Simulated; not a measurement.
**Charge state +1 of H_F in BaLiF3 (Pm-3m)**

One charge state (+1) of a hydrogen on a lattice site in BaLiF3 (Pm-3m), run in a cell of 80 host atoms with 1 F taken out and 1 H put in.

Program: an electronic-structure code. Level of theory: plane-wave PAW DFT, PBEsol; relaxation and single points of a defect supercell at fixed charge in a uniform background. Results are calculated unless marked as measured.

### Step 1. Starting point

The cell holds 80 atoms: 16 Ba, 16 Li, 47 F and 1 H. Its edges and angles: a = 11.197 Å, b = 11.197 Å, c = 11.197 Å, α = 60.0°, β = 60.0°, γ = 60.0°. It derives from BaLiF3 (space group Pm-3m). Nearest the centre at fractional (0.500, 0.250, 0.750): H55 at 0.00 Å, Li14 at 1.98 Å, Li53 at 1.98 Å, F49 at 2.80 Å, F40 at 2.80 Å, Ba41 at 2.80 Å, F58 at 2.80 Å, Ba71 at 2.80 Å. The cell carries charge +1.

As a file:

```xyz
80
Lattice="0.0000 7.9172 7.9172 7.9172 0.0000 7.9172 7.9172 7.9172 0.0000" Properties=species:S:1:pos:R:3 pbc="T T T"
Ba    0.0000    0.0000    0.0000
Ba    3.9586    3.9586    3.9586
Li    1.9793    1.9793    1.9793
Li    5.9379    5.9379    5.9379
F     3.9586    1.9793    1.9793
F     0.0000    1.9793    1.9793
F     1.9793    1.9793    0.0000
F     1.9793    1.9793    3.9586
F     1.9793    0.0000    1.9793
F     1.9793    3.9586    1.9793
Ba    3.9586    3.9586    0.0000
Ba    7.9172    7.9172    3.9586
Li    5.9379    5.9379    1.9793
Li    9.8965    9.8965    5.9379
F     7.9172    5.9379    1.9793
F     3.9586    5.9379    1.9793
F     5.9379    5.9379    0.0000
F     5.9379    5.9379    3.9586
F     5.9379    3.9586    1.9793
F     5.9379    7.9172    1.9793
Ba    3.9586    0.0000    3.9586
Ba    7.9172    3.9586    7.9172
Li    5.9379    1.9793    5.9379
Li    9.8965    5.9379    9.8965
F     7.9172    1.9793    5.9379
F     3.9586    1.9793    5.9379
F     5.9379    1.9793    3.9586
F     5.9379    1.9793    7.9172
F     5.9379    0.0000    5.9379
F     5.9379    3.9586    5.9379
Ba    7.9172    3.9586    3.9586
Ba   11.8758    7.9172    7.9172
Li    9.8965    5.9379    5.9379
Li   13.8551    9.8965    9.8965
F    11.8758    5.9379    5.9379
F     7.9172    5.9379    5.9379
F     9.8965    5.9379    3.9586
F     9.8965    5.9379    7.9172
F     9.8965    3.9586    5.9379
F     9.8965    7.9172    5.9379
Ba    0.0000    3.9586    3.9586
Ba    3.9586    7.9172    7.9172
Li    1.9793    5.9379    5.9379
Li    5.9379    9.8965    9.8965
F     3.9586    5.9379    5.9379
F     0.0000    5.9379    5.9379
F     1.9793    5.9379    3.9586
F     1.9793    5.9379    7.9172
F     1.9793    3.9586    5.9379
F     1.9793    7.9172    5.9379
Ba    3.9586    7.9172    3.9586
Ba    7.9172   11.8758    7.9172
Li    5.9379    9.8965    5.9379
Li    9.8965   13.8551    9.8965
H     7.9172    9.8965    5.9379
F     3.9586    9.8965    5.9379
F     5.9379    9.8965    3.9586
F     5.9379    9.8965    7.9172
F     5.9379    7.9172    5.9379
F     5.9379   11.8758    5.9379
Ba    3.9586    3.9586    7.9172
Ba    7.9172    7.9172   11.8758
Li    5.9379    5.9379    9.8965
Li    9.8965    9.8965   13.8551
F     7.9172    5.9379    9.8965
F     3.9586    5.9379    9.8965
F     5.9379    5.9379    7.9172
F     5.9379    5.9379   11.8758
F     5.9379    3.9586    9.8965
F     5.9379    7.9172    9.8965
Ba    7.9172    7.9172    7.9172
Ba   11.8758   11.8758   11.8758
Li    9.8965    9.8965    9.8965
Li   13.8551   13.8551   13.8551
F    11.8758    9.8965    9.8965
F     7.9172    9.8965    9.8965
F     9.8965    9.8965    7.9172
F     9.8965    9.8965   11.8758
F     9.8965    7.9172    9.8965
F     9.8965   11.8758    9.8965
```

Known beforehand: the electronic dielectric constant, 2.69, and the static one, 15.66, from a response run on this crystal (DFPT, PBEsol) at that run's own cell.

The cell's shortest repeat is 11.2 Å.

The total moment is held at 1 μB.

### Step 2. Relaxation, PBEsol

Each atom starts 0.05 Å or so off its site in a random direction: a symmetric start keeps its symmetry, and would miss off-centre moves and Jahn–Teller distortions. Forces are taken at one point at (¼, ¼, ¼). The cell holds 1 electron fewer than the neutral one, with a uniform background that keeps it neutral on the whole. The electron count is odd, so at least one spin is unpaired; this run locks the moment at 1 μB.

The input, qp1_M1.relax/input.yaml:

```yaml
crystal:
  lattice:
    - [0.0, 3.95861044, 3.95861044]
    - [3.95861044, 0.0, 3.95861044]
    - [3.95861044, 3.95861044, 0.0]
  atoms:
    - { symbol: Ba, position: [0.0, 0.0, 0.0] }
    - { symbol: Ba, position: [0.5, 0.5, 0.5] }
    - { symbol: Li, position: [0.25, 0.25, 0.25] }
    - { symbol: Li, position: [0.75, 0.75, 0.75] }
    - { symbol: F, position: [0.0, 0.5, 0.5] }
    - { symbol: F, position: [0.5, 0.0, 0.0] }
    - { symbol: F, position: [0.0, 0.0, 0.5] }
    - { symbol: F, position: [0.5, 0.5, 0.0] }
    - { symbol: F, position: [0.0, 0.5, 0.0] }
    - { symbol: F, position: [0.5, 0.0, 0.5] }
  supercell: [2, 2, 2]
  defects: [{ substitution: { at: 54, symbol: H } }]
total_charge: 1
basis:
  ecutwfc: 420
  xc_grid: 2
hamiltonian:
  xc: pbesol
kpoints:
  mp_grid: { grid: [1, 1, 1], shift: [0.25, 0.25, 0.25] }
magnetization:
  spin_polarized: true
  initial_magnetization: 1
  spin_locking: { lock_magnetization: hard }
scf:
  occupations: { method: fixed }
  max_iter: 80
output:
  forces: true
  charged_corrections: { epsilon: 2.69, static_epsilon: 15.66 }
relax:
  f_tol: 0.02
  max_steps: 80
  random_displacement: { amplitude: 0.05, seed: 3134 }
checkpoint:
  write: "../qp1_M1.relax.run"
  compress: false
  write_wavefunctions: true
  write_every: 100000
```

Started as:

```console
dft run input.yaml --threads 4 --pin off --max-ram 7536MiB --backend cpu --events-out ev --progress --plain --runs-dir out
```

Numbers of over 12 decimals in the logs are rounded to 6 here.

Log:

```text
[... repeated set-up lines and file paths are left out, and long positions are rounded to six places ...]
Engine: dft, aarch64-unknown-linux-gnu
Pseudopotentials: kind: paw
Pseudopotential: Ba, paw, valence charge 10, recommended cutoff 420 eV (normal), Ba.paw
Pseudopotential: Li, paw, valence charge 3, recommended cutoff 420 eV (normal), Li.paw
Pseudopotential: F, paw, valence charge 7, recommended cutoff 420 eV (normal), F.paw
Pseudopotential: H, paw, valence charge 1, recommended cutoff 420 eV (normal), H.paw
Functional definition: PBEsol
  exchange = pbesol_x
  correlation = pbesol_c
Crystal: 80 atoms, lattice volume = 992.541 Å³
Basis set: ecut = 420 eV, 19579 PW (Γ), exchange–correlation on 150×150×150 points (8 copies of the dense FFT grid, shifted against one another)
Bands: 349, of which v1, the nominal top of the filled ones, is band 269 counted from 1 (268 counted from 0)
Symmetry: 1 space group operations
k-points: 1
Non-local potential: Ba, projectors of the file, l = 0: 3, l = 1: 2, l = 2: 2, l = 3: 2
Non-local potential: Li, projectors of the file, l = 0: 3, l = 1: 2, l = 2: 1
Non-local potential: F, projectors of the file, l = 0: 2, l = 1: 2, l = 2: 1
Non-local potential: H, projectors of the file, l = 0: 2, l = 1: 1
PAW form: soft (Blöchl's): semilocal exchange-correlation on the pseudo side does not see the compensation charge
PAW frozen core: Ba, regenerated for the run's functional, and the local potential with it (the file was generated under x = pbe(κ = 0.804, μ = 0.219515), c = pbe(β = 0.066725))
PAW frozen core: F, regenerated for the run's functional, and the local potential with it (the file was generated under x = pbe(κ = 0.804, μ = 0.219515), c = pbe(β = 0.066725))
PAW one-centre angular grid: Ba, 194 points (default); XC on 64 Gauss nodes
PAW one-centre angular grid: Li, 110 points (default); XC on 64 Gauss nodes
PAW one-centre angular grid: F, 110 points (default); XC on 64 Gauss nodes
PAW one-centre angular grid: H, 110 points (default); XC on 64 Gauss nodes
Initial density: superposition of atomic densities (chi_scale 0.1, normalization cell, long waves kept (reshape's long-wave potential 0.27 eV rms))
Starting moments: Σ|m| = 1 μB on 80 of 80 sites
Initial wavefunctions: pseudopotential atomic-orbital guess
Functional: x = pbesol(κ = 0.804, μ = 0.123457), c = pbesol(β = 0.046)
SCF iter   1: F=—  HF=-134886.516265 eV  |F-HF|=—  |Δ(HF+E_count)|=         —  Δρ=7.07e-2 (↑6.84e-2 ↓7.07e-2)  dr2=1.81e2  dr2_m=1.88e-1  M=1.000 μB ∫|m|=1.060 μB  β_m=0.30  ethr=3.10e-3  ⟨swp⟩=7.0  Hψ=2502  notcnv=0  defer=156
preconditioner: auto → Resta (q_TF=auto, 2.463 Å⁻¹)  ε∞=4.2  [insulator: Δε(μ)=0.044 eV  Ē_g=14.330 eV  n_scr=258 (ndim 8)  ℏωp=25.6 eV  f_vac=0.000  ε∞_Penn≈4.2]
spin=Collinear: Resta preconditioning applied to the charge; magnetization (m = ρ↑ − ρ↓) channel mixes plain (no charge-response kernel on spin).
SCF iter   2: F=—  HF=-134846.523530 eV  |F-HF|=—  |Δ(HF+E_count)|=    4.00e1  Δρ=2.35e-2 (↑2.14e-2 ↓2.35e-2)  dr2=3.22e1  dr2_m=9.91e-2  M=1.000 μB ∫|m|=1.055 μB  β_m=0.37  ethr=3.10e-3  ⟨swp⟩=3.0  Hψ=1209  notcnv=0  defer=156
SCF iter   3: F=—  HF=-134839.174833 eV  |F-HF|=—  |Δ(HF+E_count)|=    7.35e0  Δρ=1.48e-2 (↑1.09e-2 ↓1.48e-2)  dr2=7.58e0  dr2_m=2.83e-1  M=1.000 μB ∫|m|=1.132 μB  β_m=0.52  ethr=3.10e-3  ⟨swp⟩=4.0  Hψ=1043  notcnv=0  defer=156
SCF iter   4: F=—  HF=-134837.593866 eV  |F-HF|=—  |Δ(HF+E_count)|=    1.58e0  Δρ=6.98e-3 (↑6.05e-3 ↓6.98e-3)  dr2=2.23e0  dr2_m=7.86e-2  M=1.000 μB ∫|m|=1.087 μB  β_m=0.73  ethr=1.41e-3  ⟨swp⟩=2.5  Hψ=1121  notcnv=0  defer=156
SCF iter   5: F=—  HF=-134837.109118 eV  |F-HF|=—  |Δ(HF+E_count)|=   4.85e-1  Δρ=3.33e-3 (↑3.33e-3 ↓2.99e-3)  dr2=2.27e-1  dr2_m=1.99e-3  M=1.000 μB ∫|m|=1.050 μB  β_m=0.67  ethr=4.15e-4  ⟨swp⟩=4.5  Hψ=1215  notcnv=0  defer=156
SCF iter   6: F=—  HF=-134837.076210 eV  |F-HF|=—  |Δ(HF+E_count)|=   3.29e-2  Δρ=9.03e-4 (↑8.49e-4 ↓9.03e-4)  dr2=2.43e-2  dr2_m=5.16e-4  M=1.000 μB ∫|m|=1.042 μB  β_m=0.80  ethr=4.23e-5  ⟨swp⟩=3.0  Hψ=1109  notcnv=0  defer=157
SCF iter   7: F=—  HF=-134837.082013 eV  |F-HF|=—  |Δ(HF+E_count)|=   5.80e-3  Δρ=4.65e-4 (↑3.90e-4 ↓4.65e-4)  dr2=4.55e-3  dr2_m=5.98e-5  M=1.000 μB ∫|m|=1.038 μB  β_m=0.71  ethr=4.53e-6  ⟨swp⟩=5.0  Hψ=1031  notcnv=0  defer=157
SCF iter   8: F=—  HF=-134837.082339 eV  |F-HF|=—  |Δ(HF+E_count)|=   3.26e-4  Δρ=1.24e-4 (↑9.26e-5 ↓1.24e-4)  dr2=3.84e-4  dr2_m=1.52e-5  M=1.000 μB ∫|m|=1.038 μB  β_m=0.77  ethr=8.47e-7  ⟨swp⟩=2.0  Hψ=1097  notcnv=0  defer=157
SCF iter   9: F=—  HF=-134837.082356 eV  |F-HF|=—  |Δ(HF+E_count)|=   1.76e-5  Δρ=4.20e-5 (↑3.21e-5 ↓4.20e-5)  dr2=5.56e-5  dr2_m=1.97e-6  M=1.000 μB ∫|m|=1.038 μB  β_m=0.83  ethr=7.15e-8  ⟨swp⟩=2.0  Hψ=1170  notcnv=0  defer=157
SCF iter  10: F=—  HF=-134837.082357 eV  |F-HF|=—  |Δ(HF+E_count)|=   9.76e-7  Δρ=3.69e-5 (↑3.34e-5 ↓3.69e-5)  dr2=2.99e-5  dr2_m=1.46e-7  M=1.000 μB ∫|m|=1.038 μB  β_m=0.67  ethr=1.86e-9  ⟨swp⟩=4.0  Hψ=2249  notcnv=0
SCF iter  11: F=-134837.082350 eV  HF=-134837.082350 eV  |F-HF|=7.22e-8  |Δ(HF+E_count)|=   7.38e-6  Δρ=5.57e-6 (↑5.57e-6 ↓5.41e-6)  dr2=1.18e-6  dr2_m=1.88e-8  M=1.000 μB ∫|m|=1.038 μB  ethr=1.86e-9  ⟨swp⟩=2.0  Hψ=2193  notcnv=0
SCF 1 converged in 11 iterations: F = -134837.082350 eV  dr2 = 1.18e-6
  greatest PAW one-centre occupation: 1.000 electrons in one spin orbital (limit 2), on the Li atom at site 23 (counted from 0), in its partial waves of l = 0
relax step   1: F+E_penalty+E_count = -134837.08234998 eV  Δ(F+E_penalty+E_count) = +0.000e0 eV  max|allowed force component| = 1.236e0 eV/Å  Δτ_max = 0.0000 Å  (11 SCF iters, dr2 threshold 1.00e-5 eV, accepted)
[... the SCF cycles and remarks between the steps are left out from here to the last step ...]
relax step   2: F+E_penalty+E_count = -134837.89602013 eV  Δ(F+E_penalty+E_count) = -8.137e-1 eV  max|allowed force component| = 6.086e-1 eV/Å  Δτ_max = 0.1950 Å  (6 SCF iters, dr2 threshold 9.55e-5 eV, accepted)
relax step   3: F+E_penalty+E_count = -134838.21254736 eV  Δ(F+E_penalty+E_count) = -3.165e-1 eV  max|allowed force component| = 1.522e-1 eV/Å  Δτ_max = 0.2000 Å  (7 SCF iters, dr2 threshold 2.31e-5 eV, accepted)
relax step   4: F+E_penalty+E_count = -134838.29234823 eV  Δ(F+E_penalty+E_count) = -7.980e-2 eV  max|allowed force component| = 5.855e-2 eV/Å  Δτ_max = 0.1134 Å  (8 SCF iters, dr2 threshold 1.45e-6 eV, accepted)
SCF iter   1: F=—  HF=-134838.292185 eV  |F-HF|=—  |Δ(HF+E_count)|=         —  Δρ=7.57e-4 (↑7.57e-4 ↓7.06e-4)  dr2=7.22e-3  dr2_m=1.02e-3  M=1.000 μB ∫|m|=1.033 μB  β_m=0.30  ethr=1.10e-5  ⟨swp⟩=6.0  Hψ=1413  notcnv=0  defer=157
SCF iter   2: F=—  HF=-134838.294117 eV  |F-HF|=—  |Δ(HF+E_count)|=   1.93e-3  Δρ=5.36e-4 (↑5.36e-4 ↓4.94e-4)  dr2=3.36e-3  dr2_m=5.42e-4  M=1.000 μB ∫|m|=1.033 μB  β_m=0.63  ethr=1.34e-6  ⟨swp⟩=2.5  Hψ=1046  notcnv=0  defer=157
SCF iter   3: F=—  HF=-134838.297491 eV  |F-HF|=—  |Δ(HF+E_count)|=   3.37e-3  Δρ=7.34e-5 (↑7.34e-5 ↓6.51e-5)  dr2=8.97e-5  dr2_m=7.52e-6  M=1.000 μB ∫|m|=1.032 μB  β_m=0.63  ethr=6.27e-7  ⟨swp⟩=2.5  Hψ=931  notcnv=0  defer=157
SCF iter   4: F=—  HF=-134838.298709 eV  |F-HF|=—  |Δ(HF+E_count)|=   1.22e-3  Δρ=2.73e-5 (↑2.51e-5 ↓2.73e-5)  dr2=1.83e-5  dr2_m=1.19e-6  M=1.000 μB ∫|m|=1.032 μB  β_m=0.70  ethr=1.67e-8  ⟨swp⟩=2.0  Hψ=1021  notcnv=0  defer=150
SCF iter   5: F=—  HF=-134838.298712 eV  |F-HF|=—  |Δ(HF+E_count)|=   3.30e-6  Δρ=7.69e-6 (↑7.29e-6 ↓7.69e-6)  dr2=2.02e-6  dr2_m=8.53e-8  M=1.000 μB ∫|m|=1.032 μB  β_m=0.81  ethr=3.41e-9  ⟨swp⟩=2.0  Hψ=876  notcnv=0  defer=150
SCF iter   6: F=—  HF=-134838.298712 eV  |F-HF|=—  |Δ(HF+E_count)|=   3.18e-7  Δρ=3.48e-6 (↑2.95e-6 ↓3.48e-6)  dr2=2.99e-7  dr2_m=8.91e-9  M=1.000 μB ∫|m|=1.032 μB  β_m=0.77  ethr=3.76e-10  ⟨swp⟩=2.0  Hψ=1052  notcnv=0  defer=150
iter 7 did not close the SCF: its close was put off for a magnetic moment that had not settled (scf_convergence_deferred on its scf_iter line)
SCF iter   7: F=-134838.298712 eV  HF=-134838.298712 eV  |F-HF|=7.80e-9  |Δ(HF+E_count)|=   5.06e-9  Δρ=1.42e-6 (↑1.42e-6 ↓1.32e-6)  dr2=4.55e-8  dr2_m=2.89e-9  M=1.000 μB ∫|m|=1.032 μB  β_m=0.76  ethr=1.86e-11  ⟨swp⟩=4.0  Hψ=2063  notcnv=0
SCF iter   8: F=-134838.298712 eV  HF=-134838.298712 eV  |F-HF|=1.08e-9  |Δ(HF+E_count)|=   1.46e-8  Δρ=3.60e-7 (↑3.60e-7 ↓3.09e-7)  dr2=3.95e-9  dr2_m=3.41e-10  M=1.000 μB ∫|m|=1.032 μB  ethr=8.47e-12  ⟨swp⟩=1.0  Hψ=1728  notcnv=0
SCF 5 converged in 8 iterations: F = -134838.298712 eV  dr2 = 3.95e-9
relax step   5: F+E_penalty+E_count = -134838.29871242 eV  Δ(F+E_penalty+E_count) = -6.364e-3 eV  max|allowed force component| = 9.747e-3 eV/Å  Δτ_max = 0.0250 Å  (8 SCF iters, accepted)
NSCF: frozen V_eff on 1 k-points
the band table was solved once a step of the walk had ended and its energy, with any forces and stress, was formed, with the checks that follow a solve (3160 applications of the Hamiltonian). They found nothing against the state; [...]
SCF converged after 8 iterations
Stability checked in part: among states of this total moment the steps that led to this state did not find it unstable. No probe was made; neither looks for a lower state of another moment (fixed_total_moment; see scf.lower_state_search)
Magnetization: 1.0000 μB (269.0000 up, 268.0000 down)
Absolute magnetization: 1.0322 μB (∫|ρ↑−ρ↓|, with the PAW one-centre terms)
Spin contamination: 0.0017 ħ² per cell (⟨S²⟩ above its minimum at these occupations)
Per-site moments (μB) at R_I (Å): [(-2.443019836830412e-6, 1.140707), (6.930373271566068e-5, 1.143151), (0.000116937, 0.810353), [... 77 left out ...]
Free energy (F): -134838.298712 eV
Harris-Foulkes:  -134838.298712 eV  (|F-HF|=1.08e-9)
Internal energy: -134838.298712 eV  (E = F + TS)
E sigma→0 (E₀):  -134838.298712 eV
Fermi energy:    5.004423 (↑ 5.002224, ↓ 5.004423) eV
--- Per-component energies (eV) ---
  E_band       = -2277.744705
  E_kinetic    = 12808.803464
  E_local      = -30064.169868  (includes V_loc(G=0)·N_el)
  E_nonlocal   = 3869.701765
  E_hartree    = 11104.044644
  E_xc         = -6590.847755
  E_vxc        = -7229.800741  (∫ρ·V_xc dr)
  E_paw        = -91661.151757  (= ΣΔE_a)
  E_vpaw       = -3870.462658  (= ΣTr[D̂ρ^β])
  E_aug_tail   = 0.095560  (compensation charges beyond the density's cutoff)
  E_ewald      = -34309.192500
  E_core_change = 4.417734  (= ΣΔE_core)
  E_smearing   = -0.000000  (= −TS)
  E_closure    = -0.000000  (closes the sum)
  E_deformation_potential = 18.254580  (in the stress; not in F)
  Σ components = -134838.298712   (vs F -134838.298712, Δ=0.00e0)
--- Forces (eV/Å), atoms counted from 1 ---
  atom   1  Ba     0.00022915     0.00255691     0.00129122
  atom   2  Ba     0.00065552     0.00125241     0.00038367
  [... 5 atoms left out ...]
  atom   8  F      0.00307167    -0.00197064     0.00130708
  [... 5 atoms left out ...]
  atom  14  Li    -0.00297622    -0.00036279    -0.00107373
  [... 26 atoms left out ...]
  atom  41  Ba     0.00002516     0.00055979    -0.00653369
  [... 7 atoms left out ...]
  atom  49  F     -0.00199473     0.00184878     0.00246851
  [... 2 atoms left out ...]
  atom  52  Ba    -0.00249131     0.00355581     0.00042114
  atom  53  Li     0.00657137    -0.00018149    -0.00105732
  [... 1 atom left out ...]
  atom  55  H      0.00109105     0.00228174     0.00248828
  [... 2 atoms left out ...]
  atom  58  F      0.00026648     0.00283446     0.00388933
  [... 1 atom left out ...]
  atom  60  F      0.00112374    -0.00158752     0.00042395
  [... 16 atoms left out ...]
  atom  77  F     -0.00256678     0.00178698     0.00186130
  [... 3 atoms left out ...]
  max |Σ_I F_I| component: 1.39e-5 eV/Å
--- Charged-cell corrections in eV (Makov–Payne, q = +1.000 e, ε = 15.660) ---
  F (periodic)     = -134838.298712  (uncorrected; the corrections below are reported, never added to it)
  E_corr1          = +0.133123  (monopole, q²α_M/2εL)
  F Makov-Payne    = -134838.165589  (F + E_corr1; no measured alignment; for a localised charge, not one spread in a band: unchecked)
  no potential alignment in this run, which stands beside a crystal: run the host's input off dft write-host-input, and read the two finished runs by dft place-levels (neither reads a slab, a wire or a sheet, whose cell leaves a vacuum)
--- Band table (eV) ---
  k-point 0 ↑: bands = ["-35.1846", "-35.1841", "-35.0249", "-35.0235", [... 341 left out ...] "16.0870", "16.3219", "16.4031", "16.4171"]
  k-point 0 ↓: bands = ["-35.1839", "-35.1834", "-35.0249", "-35.0235", [... 341 left out ...] "16.1152", "16.3521", "16.4094", "16.4177"]
--- Relaxed structure (5 steps of the walk, 5 accepted, 0 SCFs on fresh bases) ---
  F+E_penalty+E_count = -134838.29871242 eV   max|allowed force component| = 9.747e-3 eV/Å
  atoms:
    - { symbol: Ba, position: [-0.000521, -0.003404, 0.003548] }
    - { symbol: Ba, position: [0.248670, 0.249286, 0.252618] }
    [... 5 atoms left out ...]
    - { symbol: F, position: [0.261518, 0.245166, -0.011741] }
    [... 5 atoms left out ...]
    - { symbol: Li, position: [0.364067, 0.384961, 0.885870] }
    [... 26 atoms left out ...]
    - { symbol: Ba, position: [0.499606, -0.010964, 0.011105] }
    [... 7 atoms left out ...]
    - { symbol: F, position: [0.503482, 0.245337, -0.010962] }
    [... 2 atoms left out ...]
    - { symbol: Ba, position: [0.759909, 0.249749, 0.750649] }
    - { symbol: Li, position: [0.634904, 0.114209, 0.615125] }
    [... 1 atom left out ...]
    - { symbol: H, position: [0.498821, 0.249412, 0.750486] }
    [... 2 atoms left out ...]
    - { symbol: F, position: [0.737656, 0.253845, 0.512213] }
    [... 1 atom left out ...]
    - { symbol: F, position: [0.738140, 0.011402, 0.754486] }
    [... 16 atoms left out ...]
    - { symbol: F, position: [0.503658, 0.487894, 0.746518] }
    [... 3 atoms left out ...]
```

Wall time 3.6 min (4 threads of Arm Neoverse V1, shared host); peak memory 3.6 GiB.

The steps of the relaxation:

```
step  energy less that of the first step (eV)  largest force component (eV/Å)
   1                                   0.0000                          1.2361
   2                                  -0.8137                          0.6086
   3                                  -1.1302                          0.1522
   4                                  -1.2100                          0.0585
   5                                  -1.2164                          0.0097
```

The atoms that moved most (Å, from the sites as typed, ahead of the random displacement, the mean shift of all atoms taken out):

```
atom      dx      dy      dz  length
Li53  -0.165   0.000   0.000   0.165
Li14   0.164  -0.001  -0.001   0.164
  F8  -0.132  -0.002   0.060   0.145
 F57   0.131   0.003   0.060   0.144
 F40  -0.131   0.059   0.001   0.144
 F59   0.131   0.059  -0.002   0.144
 F58   0.126  -0.001  -0.060   0.140
 F49  -0.125  -0.059  -0.002   0.138
```

The largest force component ends at 0.0097 eV/Å, within the tolerance of 0.02 eV/Å. The energy fell by 1.22 eV, counted from the randomly displaced start.

Neighbours of H55 at the end:

```
atom  distance (Å)
Li53         2.142
Li14         2.145
 F57         2.659
 F59         2.660
  F8         2.660
 F40         2.662
 F58         2.672
 F60         2.673
 F49         2.675
 F77         2.676
```

(Continued in part 2 of 2.)

[Logs are printed without paths, hosts, clocks, repeated set-up lines and the standing remarks that a program may print on its own settings, such as how far it seeks lower states.]

[Hosts, paths, dates, database ids (printed as entryN), source tags and the programs' standing remarks are cut or masked in the printed files.]

[A defect's name tells the site on which it was built; relaxed atoms can leave that site.]

[For some hosts the program warned that the k-mesh of the response run may be too coarse for force constants and the static dielectric constant; such warnings are not shown here.]
